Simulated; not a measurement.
# The substitutional impurity Br_F in Cs2SiF6 (Fm-3m) at charge +1, part 3 of 3

Aim: the structure, spin and electronic states of Br_F in Cs2SiF6 (Fm-3m) with charge +1. The model is a cell of 36 host atoms with 1 F taken out and 1 Br put in.

Plane-wave PAW DFT, PBEsol; relaxation and single points of a defect supercell at fixed charge in a uniform background.

So far. Step 2 (Geometry, PBEsol): After 100 cycles the residual stands at 0.0090, against 0.44 at cycle 51 and a least value of 0.0072. The cap of 100 cycles in the input ended the loop. Step 3 (Geometry): Among the bonds that opened: Si11–Br16 1.71 to 3.41 Å.

### Step 4. Single point on the relaxed structure

Level of this step: plane-wave PAW DFT, PBEsol; single point of a charged defect supercell on the structure relaxed with PBEsol.

This run also reports how far each state near the gap is spread, and the spin density at the nuclei.

qp1_M1.point/input.yaml reads:

```yaml
crystal:
  checkpoint: "../qp1_M1.relax_smeared.run"
  host: checkpoint
total_charge: 1
basis:
  ecutwfc: 420
  xc_grid: 2
hamiltonian:
  xc: pbesol
kpoints:
  mp_grid: { grid: [1, 1, 1], shift: [0.25, 0.25, 0.25] }
magnetization:
  spin_polarized: true
  initial_magnetization: 1
  spin_locking: { lock_magnetization: hard }
scf:
  occupations: { method: fermi_dirac, width: 0.01 }
  max_iter: 100
output:
  forces: true
  eigenvalues: true
  charged_corrections:
    epsilon: 2.06
    static_epsilon: 5.66
    defect_position: [0.5, 0.806992, 0.5]
  eigenstates: { localisation: true }
  populations: true
  efg: {}
  band_densities: [{ bands: [v1, v1] }, { bands: [c1, c1] }]
  write_density: true
  write_potential: true
  volumetric_format: npy
  elf: true
checkpoint:
  read: "../qp1_M1.relax_smeared.run"
  write: "../qp1_M1.point.run"
  compress: false
  write_wavefunctions: false
  write_every: 100000
```

Run with:

```bash
$ dft run input.yaml --threads 4 --pin off --max-ram 13189MiB --backend cpu --events-out ev --progress --plain --runs-dir out
```

Numbers of over 12 decimals in the logs are rounded to 6 here.

The program printed:

```text
[...]
crystal.checkpoint: the structure is that of <dir>, a `relax` run, at its step 15: its result, under pbesol at a charge of 1 e; 36 atoms read, 0 with a starting moment; crystal.structure_sha256 for this input is
Cs: output.efg is read without spin–orbit coupling, which moves field gradients at and beside such atoms by some per cent and up to a factor of two; PAW files take it under magnetization.noncollinear and magnetization.spin_orbit
[...]
Crystal: 36 atoms, lattice volume = 692.040 Å³
Basis set: ecut = 420 eV, 13517 PW (Γ), exchange–correlation on 120×120×120 points (8 copies of the dense FFT grid, shifted against one another)
Bands: 164, of which v1, the nominal top of the filled ones, is band 128 counted from 1 (127 counted from 0)
Symmetry: 1 space group operations
[...]
k-points: 1
[...]
Stability of the state it starts from, as read at its close in the collinear treatment: not read negative (Ritz values of 1 − χ₀K, real part plus size of imaginary part, from 0.96 to 1.4, by its mixing steps under no symmetry); [...]
Starting moments: Σ|m| = 1 μB on 36 of 36 sites; this step starts from the density that it was given
[...]
SCF iter   1: F=—  HF=-68369.314111 eV  |F-HF|=—  |Δ(HF+E_count)|=         —  Δρ=7.81e-7 (↑5.73e-7 ↓7.81e-7)  dr2=7.52e-9  dr2_m=6.36e-10  M=1.000 μB ∫|m|=1.075 μB  β_m=0.30  ethr=9.34e-12  ⟨swp⟩=5.0  Hψ=811  notcnv=0
[...]
SCF iter   2: F=-68369.314111 eV  HF=-68369.314111 eV  |F-HF|=2.12e-9  |Δ(HF+E_count)|=  8.15e-10  Δρ=5.40e-7 (↑3.26e-7 ↓5.40e-7)  dr2=3.47e-9  dr2_m=4.37e-10  M=1.000 μB ∫|m|=1.075 μB  ethr=2.95e-12  ⟨swp⟩=7.0  Hψ=1642  notcnv=0
SCF 1 converged in 2 iterations: F = -68369.314111 eV  dr2 = 3.47e-9
[...]
WARN: The input density's exchange-correlation potential varies sharply where the density is thin. Do not read a vacuum level from v_tot or v_xc, or from such a field of the output density. [...]
SCF converged after 2 iterations
[...]
Magnetization: 1.0000 μB (128.0000 up, 127.0000 down)
Absolute magnetization: 1.0622 μB (∫|ρ↑−ρ↓|, with the PAW one-centre terms)
[...]
Per-site moments (μB) at R_I (Å): [(5.580678524124943e-5, 1.257547), (0.00586794, 1.236117), (0.00015145, 1.259064), [... 33 left out ...]
Free energy (F): -68369.314111 eV
[...]
Internal energy: -68369.314111 eV  (E = F + TS)
E sigma→0 (E₀):  -68369.314111 eV
Entropy (-TS):   -0.000001 eV (-0.000 meV/atom)
Fermi energy:    2.393555 (↑ 5.241850, ↓ 2.393555) eV
[...]
--- Forces (eV/Å), atoms counted from 1 ---
  atom   1  Cs     0.00094052    -0.00124165     0.00158096
  atom   2  Cs    -0.00347181    -0.00153316    -0.00224710
  [... 1 atom left out ...]
  atom   4  Cs     0.00274709     0.00034212     0.00541633
  [... 1 atom left out ...]
  atom   6  Cs    -0.00227371    -0.00131291     0.00218930
  [... 1 atom left out ...]
  atom   8  Cs     0.00424477    -0.00043945    -0.00551463
  [... 2 atoms left out ...]
  atom  11  Si    -0.00629728     0.00123221     0.00332711
  [... 4 atoms left out ...]
  atom  16  Br    -0.00513710    -0.00372933     0.00437452
  [... 2 atoms left out ...]
  atom  19  F      0.00032732    -0.00182791    -0.00353808
  [... 3 atoms left out ...]
  atom  23  F      0.00007592    -0.00142330     0.00190367
  [... 5 atoms left out ...]
  atom  29  F      0.00140860     0.00603816     0.00015147
  [... 5 atoms left out ...]
  atom  35  F      0.00481405     0.00075125    -0.00024352
  [... 1 atom left out ...]
  max |Σ_I F_I| component: 5.05e-5 eV/Å
--- PAW observables at the nuclei: V_zz in 10²¹ V/m², potentials from the cell's mean, atoms counted from 1 ---
  [... 2 lines on atoms farther from the defect left out ...]
  atom   2  Cs V_zz =    +1.936346   η = 0.9084   by run symmetry: allowed
            electrostatic potential = -9373.878542 V   contact ρ = 1897979.928442 e/Å³   contact ρ_s (e/Å³): all electrons +0.147559, valence +0.121589
  [... 2 lines on atoms farther from the defect left out ...]
  atom   4  Cs V_zz =    +1.692483   η = 0.6222   by run symmetry: allowed
[...]
atom   6  Cs V_zz =    +2.288163   η = 0.7788   by run symmetry: allowed
[...]
atom   8  Cs V_zz =    +1.914364   η = 0.3768   by run symmetry: allowed
[...]
atom  11  Si V_zz =    +3.477952   η = 0.0680   by run symmetry: allowed
[...]
atom  16  Br V_zz =   +93.061417   η = 0.1149   by run symmetry: allowed
[...]
atom  19  F  V_zz =   +11.262084   η = 0.4065   by run symmetry: allowed
[...]
atom  23  F  V_zz =   +11.262307   η = 0.4059   by run symmetry: allowed
[...]
atom  29  F  V_zz =   +11.366351   η = 0.5526   by run symmetry: allowed
[...]
atom  35  F  V_zz =   +11.388622   η = 0.5138   by run symmetry: allowed
[...]
--- Charged-cell corrections in eV (Makov–Payne, q = +1.000 e, ε = 2.060 of the electrons, 5.660 with the ions) ---
[...]
E_corr1          = +1.121112  (monopole, q²α_M/2εL)
  F Makov-Payne    = n/a  (the rows are of the electrons' constant alone; dft place-levels tells what screens the charge)
[...]
--- Band table (eV) ---
[...]
--- Löwdin populations: 36 sites ---
  site symbol       q [e]    m [muB]
     0     Cs      8.0941    -0.0001
     1     Cs      8.1082     0.0062
  [... 1 atom left out ...]
     3     Cs      8.1125     0.0029
  [... 1 atom left out ...]
     5     Cs      8.1060     0.0079
  [... 1 atom left out ...]
     7     Cs      8.1103     0.0046
  [... 2 atoms left out ...]
    10     Si      2.1473    -0.0017
  [... 4 atoms left out ...]
    15     Br      6.9256     0.8496
  [... 2 atoms left out ...]
    18      F      7.4930     0.0001
  [... 3 atoms left out ...]
    22      F      7.4931     0.0000
  [... 5 atoms left out ...]
    28      F      7.4846     0.0039
  [... 5 atoms left out ...]
    34      F      7.4815    -0.0000
  [... 1 atom left out ...]
  spilling = 0.006303 (of n_electrons = 255.000000)
--- Band densities, each state counted as filled ---
  window                                       electrons  max residual (eV)  cut levels
  bands: [v1, v1]                    1.000000 + 1.000000             1.9e-5           0
  bands: [c1, c1]                    1.000000 + 1.000000             1.3e-5           0
```

Run time: 12 s. Hardware: 4 threads of Arm Neoverse V2, shared host; peak memory 1.4 GiB.

States next to the filling edge at the first k-point, on the run's own zero (eigenstates.tsv). The participation number counts the atoms that a state is spread over, of 36; bands count from 0.

```
spin  band  energy (eV)  occupation  participation  largest share on  share
down   121        1.188        1.00            4.3               F33   0.25
down   122        1.265        1.00            4.4               F15   0.26
down   123        1.269        1.00            4.4               F36   0.25
down   124        1.326        1.00            4.5               F15   0.26
down   125        1.968        1.00            1.5              Br16   0.83
down   126        2.263        1.00            1.6              Br16   0.78
down   127        2.525        0.00            1.6              Br16   0.77
down   128        8.525        0.00           11.1              Si11   0.21
down   129        9.502        0.00           25.3              Si11   0.11
down   130        9.920        0.00           22.5               F29   0.10
down   131       10.000        0.00           24.8               F27   0.09
  up   122        1.253        1.00            6.2               F36   0.21
  up   123        1.264        1.00            4.5               F15   0.25
  up   124        1.313        1.00            5.0               F15   0.23
  up   125        1.361        1.00            4.2              Br16   0.45
  up   126        1.671        1.00            1.5              Br16   0.81
  up   127        1.979        1.00            1.8              Br16   0.74
  up   128        8.505        0.00           10.9              Si11   0.21
  up   129        9.488        0.00           25.7              Si11   0.10
  up   130        9.915        0.00           22.6               F29   0.10
  up   131        9.992        0.00           24.8               F27   0.09
  up   132       10.161        0.00           25.8               Cs4   0.07
```

Under PBEsol at one point at (¼, ¼, ¼), the highest filled state is spin down, spread over 2 of 36 atoms, and the lowest empty one, 0.26 eV above it, is spin down, spread over 2 of 36 atoms.

Valence electrons by atom (Löwdin), nearest atoms first, with the excess over far atoms of the same element, which can also hold differences between inequivalent host sites (the log counts sites from 0):

```
atom  distance from the centre (Å)  electrons  excess
Br16                          1.61      6.926       -
Si11                          1.81      2.147  -0.050
 F29                          2.03      7.485  -0.046
 F35                          2.25      7.481  -0.049
 F19                          2.28      7.493  -0.037
 F23                          2.28      7.493  -0.037
 Cs2                          3.32      8.108   0.014
 Cs6                          3.32      8.106   0.011
```

The largest moments in the atoms' spheres: Br16 0.61, F32 0.08, F34 0.01, F13 0.01, Cs6 0.01, Cs2 0.01 μB.

Isotropic hyperfine couplings from the contact spin densities (Fermi contact term with core polarisation, no dipolar part), the largest:

```
atom  isotope  distance from the centre (Å)  contact spin density (e/Å³)  A (MHz)
 F32      19F                          3.70                        0.525    327.5
Br16     79Br                          1.61                       -0.700   -116.5
 F34      19F                          3.78                        0.108     67.2
 Cs6    133Cs                          3.32                        0.151     13.2
 Cs2    133Cs                          3.32                        0.148     12.9
 F24      19F                          3.89                      -0.0117     -7.3
 F20      19F                          3.88                      -0.0109     -6.8
 Cs8    133Cs                          3.39                       0.0626      5.5
 F13      19F                          6.11                      0.00811      5.1
 F29      19F                          2.03                      0.00809      5.0
```

Spin density in the bc plane at fractional x = 0.500, through the centre, with atoms of Si and F and Br within 0.45 Å of it.

Ten even steps from '0' (-0.009 e/Å³) to '9' (0.078 e/Å³), each cell a mean:
```
1111111111111111111111111
1111111111100011111111111
1111111111100111111111111
1111111111111111111111111
1111111111111111111111111
1111111111110010000011111
1111111111111000000001111
1111111111000000000000110
0111111110000000011000010
1111111110000001221100001
1111111110000003763110000
1111111110000003994110000
1111111110000001663110000
1111111110000000221100001
1111111110000000000000011
1111111111000000000000110
1111111111100000000000110
1111111111111100000001111
1111111111111011000111111
1111111111111111111111111
1111111111111111111111111
1111111111100111111111111
1111111111111111111111111
1111111111111111111111111
```
Columns run along b (8.8 Å), rows up along c (8.8 Å). Atoms in or near the plane, at fractional coordinates: Si at (0.01, 0.50), Si at (0.50, 0.00), F at (0.30, 0.00), Br at (0.63, 0.50), F at (0.99, 0.69), F at (0.49, 0.19), F at (0.99, 0.31), F at (0.49, 0.81), F at (0.19, 0.50), F at (0.69, 0.00).

ELF in the bc plane at fractional x = 0.500, through the centre, with atoms of Si and F and Br within 0.45 Å of it. It is the smooth field of the valence electrons, not physical close to the nuclei.

Values, 13 rows by 16 columns, each cell a mean:
```
0.00 0.00 0.13 0.56 0.78 0.72 0.48 0.24 0.25 0.39 0.70 0.77 0.65 0.19 0.01 0.00
0.04 0.01 0.01 0.14 0.33 0.21 0.26 0.69 0.73 0.36 0.17 0.34 0.19 0.02 0.01 0.04
0.50 0.23 0.02 0.00 0.01 0.05 0.58 0.74 0.70 0.67 0.10 0.01 0.01 0.02 0.23 0.50
0.76 0.58 0.07 0.01 0.00 0.02 0.31 0.58 0.54 0.25 0.06 0.04 0.01 0.10 0.64 0.75
0.73 0.41 0.11 0.20 0.10 0.01 0.02 0.06 0.23 0.51 0.69 0.58 0.18 0.09 0.56 0.72
0.37 0.30 0.63 0.76 0.63 0.12 0.03 0.49 0.85 0.80 0.68 0.87 0.59 0.09 0.21 0.42
0.15 0.49 0.73 0.68 0.76 0.21 0.05 0.65 0.90 0.47 0.16 0.83 0.71 0.14 0.14 0.11
0.56 0.26 0.46 0.67 0.48 0.07 0.02 0.33 0.74 0.87 0.86 0.86 0.50 0.07 0.29 0.60
0.71 0.52 0.07 0.07 0.03 0.01 0.05 0.12 0.14 0.28 0.46 0.37 0.09 0.10 0.63 0.70
0.77 0.52 0.06 0.00 0.01 0.04 0.44 0.73 0.71 0.43 0.05 0.01 0.01 0.07 0.55 0.77
0.32 0.12 0.01 0.01 0.02 0.05 0.54 0.72 0.68 0.64 0.09 0.03 0.01 0.01 0.11 0.31
0.01 0.00 0.04 0.28 0.54 0.40 0.22 0.59 0.65 0.26 0.33 0.55 0.34 0.06 0.00 0.01
0.00 0.01 0.16 0.62 0.75 0.69 0.61 0.18 0.17 0.51 0.72 0.71 0.70 0.24 0.02 0.00
```
Columns run along b (8.8 Å), rows up along c (8.8 Å). Atoms in or near the plane, at fractional coordinates: Si at (0.01, 0.50), Si at (0.50, 0.00), F at (0.30, 0.00), Br at (0.63, 0.50), F at (0.99, 0.69), F at (0.49, 0.19), F at (0.99, 0.31), F at (0.49, 0.81), F at (0.19, 0.50), F at (0.69, 0.00).

ELF of down spins in the bc plane at fractional x = 0.500, through the centre, with atoms of Si and F and Br within 0.45 Å of it. It is the smooth field of the valence electrons, not physical close to the nuclei.

Ten even steps from '0' (0.00) to '9' (0.95), each cell a mean:
```
0000368777511137778741000
0000157874235423688620000
0000024431268741244200000
1000000001676772000000001
5310000003786784000000135
8740000002788873000001478
7851000001466530000002687
6851000000011002331002686
8730121000001368986201577
7413676300026999999500257
2147888610069996699720122
2168668720179970079830110
1157778620069983389820111
5325787410048999999710145
8621343100003689998400368
7740000000000025764101686
7861000000244210010002686
8851000001678761000001588
6520000003787884000000256
3200000002776783000000012
0000002210477751122100000
0000136752157621466410000
0000268887312126788730000
0000378668611148757841000
```
Columns run along b (8.8 Å), rows up along c (8.8 Å). Atoms in or near the plane, at fractional coordinates: Si at (0.01, 0.50), Si at (0.50, 0.00), F at (0.30, 0.00), Br at (0.63, 0.50), F at (0.99, 0.69), F at (0.49, 0.19), F at (0.99, 0.31), F at (0.49, 0.81), F at (0.19, 0.50), F at (0.69, 0.00).

### Step 5. A series in k-mesh

qp1_M1.s0/input.yaml reads:

```yaml
crystal:
  checkpoint: "../qp1_M1.relax_smeared.run"
  host: checkpoint
total_charge: 1
basis:
  ecutwfc: 420
  xc_grid: 2
hamiltonian:
  xc: pbesol
kpoints:
  mp_grid: { grid: [1, 1, 1] }
magnetization:
  spin_polarized: true
  initial_magnetization: 1
  spin_locking: { lock_magnetization: hard }
scf:
  occupations: { method: fermi_dirac, width: 0.01 }
  max_iter: 100
output:
  forces: true
  eigenvalues: true
  charged_corrections:
    epsilon: 2.06
    static_epsilon: 5.66
    defect_position: [0.5, 0.806992, 0.5]
checkpoint:
  read: "../qp1_M1.relax_smeared.run"
  write: "../qp1_M1.s0.run"
  compress: false
  write_wavefunctions: false
  write_every: 100000
```

Single points on the same structure, on Arm Neoverse V2, shared host:

```
          setting  threads  energy less the last (eV)  largest force (eV/Å)  SCF cycles     time  peak memory (GiB)
      1x1x1 Gamma        4                     0.0799                 0.034           9    8.2 s               0.99
1x1x1 zone corner        4                     0.0072                 0.039           9    7.7 s                1.3
      2x2x2 Gamma        4                     0.0025                 0.013           8     46 s                3.1
    2x2x2 shifted        4                    -0.0009                 0.014           9     53 s                2.5
      3x3x3 Gamma        4                     0.0000                 0.013           9  3.1 min                3.7
```

From the caveats of place-levels on the PBEsol run of this state at one point at (¼, ¼, ¼), each cut to its opening words:

- charge +1 (1 μB): its alignment with the host at atomic sites is doubtful: the mean over the far sites moves by +0.0804 eV from their farther parts to their nearer, more than [...]
- charge +1 (1 μB): its displacements don't fall off away from the defect: farther atoms stand 0.091 Å off the host's places

### Step 6. Outcome

```yaml
charge: +1
total_moment: 1.00 μB, locked in the input
energy_gained_in_the_first_finished_relaxation_of_this_state_as_set_up: 6.84 eV, from the randomly displaced start
largest_displacement_from_the_ideal_sites: 1.60 Å
neighbours_of_br16: F 2.65, F 2.97, F 2.98, F 3.09, F 3.39, Si 3.41, F 3.45, Cs 3.45, Cs 3.45 Å
correction_by_place_levels_image_charge_and_alignment_pbesol: 0.62 eV
move_of_br16_off_its_site: 1.60 Å
highest_filled_state_at_the_first_k_point: spin down, spread over 2 of 36 atoms
lowest_empty_state_at_the_first_k_point: 0.26 eV above it, spin down, spread over 2 of 36 atoms
largest_moment_in_an_atom_s_sphere: 0.61 μB on Br16
largest_contact_hyperfine_coupling: 328 MHz (19F, F32)
```

**Reading.** At charge +1 the cell relaxes by 6.84 eV from its start (a figure that depends in part on that start) in its first finished relaxation; after the last one (PBEsol) atoms stand up to 1.60 Å from the ideal sites; at the first k-point the highest filled state is spread over 2 of 36 atoms and the lowest empty one lies 0.26 eV above it. place-levels (PBEsol) holds charge +1 at 1 μB, and puts (+1/0) at 0.94 eV above the valence top, with a gap of 7.21 eV. The energy fell by 6.845 eV from the randomly displaced start; against the sites as typed, Br16 ends farthest off, by 1.60 Å, once the mean shift is taken out. Br16 ends 1.61 Å from where it was put, so the defect's name tells the start alone. Against a neutral run at the same places, place-levels reads the difference in charge as narrow (1.46 Å where it is widest against the cell, wide from 1.53 Å); the carrier so read can be that of either run. Fixed occupations did not converge here, and a width of 0.01 eV did. Limits: one k-point off the zone centre stands for the whole zone; the images are only 8.8 Å apart; PBEsol makes the gap too small and tends to spread out bound carriers; spin–orbit coupling, which can matter with heavy atoms, is left out.

[Logs are printed without paths, hosts, clocks, repeated set-up lines and the standing remarks that a program may print on its own settings, such as how far it seeks lower states.]

[Hosts, paths, dates, database ids (printed as entryN), source tags and the programs' standing remarks are cut or masked in the printed files.]

[A defect's name tells the site on which it was built; relaxed atoms can leave that site.]

[For some hosts the program warned that the k-mesh of the response run may be too coarse for force constants and the static dielectric constant; such warnings are not shown here.]
